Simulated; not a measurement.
# LaSe (Fm-3m): vibrational entropy S against temperature, fitted and tested on a withheld row

System: LaSe (Fm-3m), 1 La and 1 Se in the cell. Cell as run: a = 4.256, b = 4.256, c = 4.256 Å, angles 60.0, 60.0, 60.0°, 2 atoms. From the study “LaSe (Fm-3m): from the cell to its phonons”.

Method: DFT PBEsol, scalar-relativistic, plane waves, PAW; PAW set soft_1. Settings shared by all rows: cutoff 420 eV, 12×12×12 k-mesh, 4×4×4 q-mesh, Methfessel-Paxton occupations, smearing width 0.2 eV, PAW set soft 1. The phonon runs are without spin polarisation, although the cell has an odd electron count. Spin-orbit coupling is left out, which can matter for the heavy elements here. These are harmonic frequencies at zero temperature: anharmonic shifts, linewidths and thermal expansion are left out.

Harmonic thermodynamic functions per atom, from the density of states. Interpolated from a 4×4×4 q mesh.

Results; the value marked ? is withheld:

| temperature (K) | vibrational entropy S (J/mol-atom/K) |
| --- | --- |
| 0 | 0.00 |
| 50 | 5.37 |
| 100 | 15.62 |
| 200 | 30.41 |
| 300 | 40.02 |
| 400 | ? |
| 500 | 52.49 |
| 600 | 56.99 |
| 700 | 60.80 |
| 800 | 64.12 |
| 900 | 67.04 |
| 1000 | 69.66 |

Fit the rows given and predict the vibrational entropy S at temperature = 400 K.

**Law.** At high temperature the harmonic entropy is S = 3R [ln(T/θ₀) + 1] + b/T², with kθ₀ the geometric mean of ħω, so S − 3R ln T is a straight line in 1/T² (3R = 24.943 J/(mol K), T in K). Only rows from 300 K up are used. In symbols, S − 3R ln T = c0 + c1 (10⁴/T²), with vibrational entropy S in J/mol-atom/K.

**Fit.** Least squares on 7 rows: the means are 0.0338953 for 10⁴/T² and -102.55 for S − 3R ln T; the sums about the means are Sxx = 0.00758787 and Sxy = 0.0293543. So c1 = Sxy/Sxx = 3.8686 and c0 = -102.55 − c1 × 0.0338953 = -102.681.

| temperature (K) | 10⁴/T² | S − 3R ln T | computed | fit | computed − fit |
| --- | --- | --- | --- | --- | --- |
| 300 | 0.11111 | -102.2517 | 40.02 | 40.021 | -0.001 |
| 500 | 0.04 | -102.5235 | 52.49 | 52.487 | 0.003 |
| 600 | 0.027778 | -102.5712 | 56.99 | 56.988 | 0.002 |
| 700 | 0.020408 | -102.6062 | 60.80 | 60.804 | -0.004 |
| 800 | 0.015625 | -102.6169 | 64.12 | 64.116 | 0.004 |
| 900 | 0.012346 | -102.6349 | 67.04 | 67.042 | -0.002 |
| 1000 | 0.01 | -102.6429 | 69.66 | 69.661 | -0.001 |

The intercept is 3R (1 − ln θ₀), so θ₀ = exp(1 − c0/3R) = 167 K, or 116 cm⁻¹.

**Prediction.** At temperature = 400 K, 10⁴/T² = 0.0625, the fit gives S − 3R ln T = -102.4392, so the law predicts 47.008 J/mol-atom/K. The computed value is 47.01 J/mol-atom/K, within one unit of its last digit of the prediction. The row lies between fitted rows, so this is an interpolation.

Run time: 5.9 min on 4 threads of Arm Neoverse V2, shared host (DFPT phonons, PBEsol, LaSe, 2 atoms, k-mesh 12×12×12, cutoff 420 eV, q-mesh 4×4×4).

[Hosts, paths, dates, database ids (printed as entryN), source tags and the programs' standing remarks are cut or masked in the printed files.]
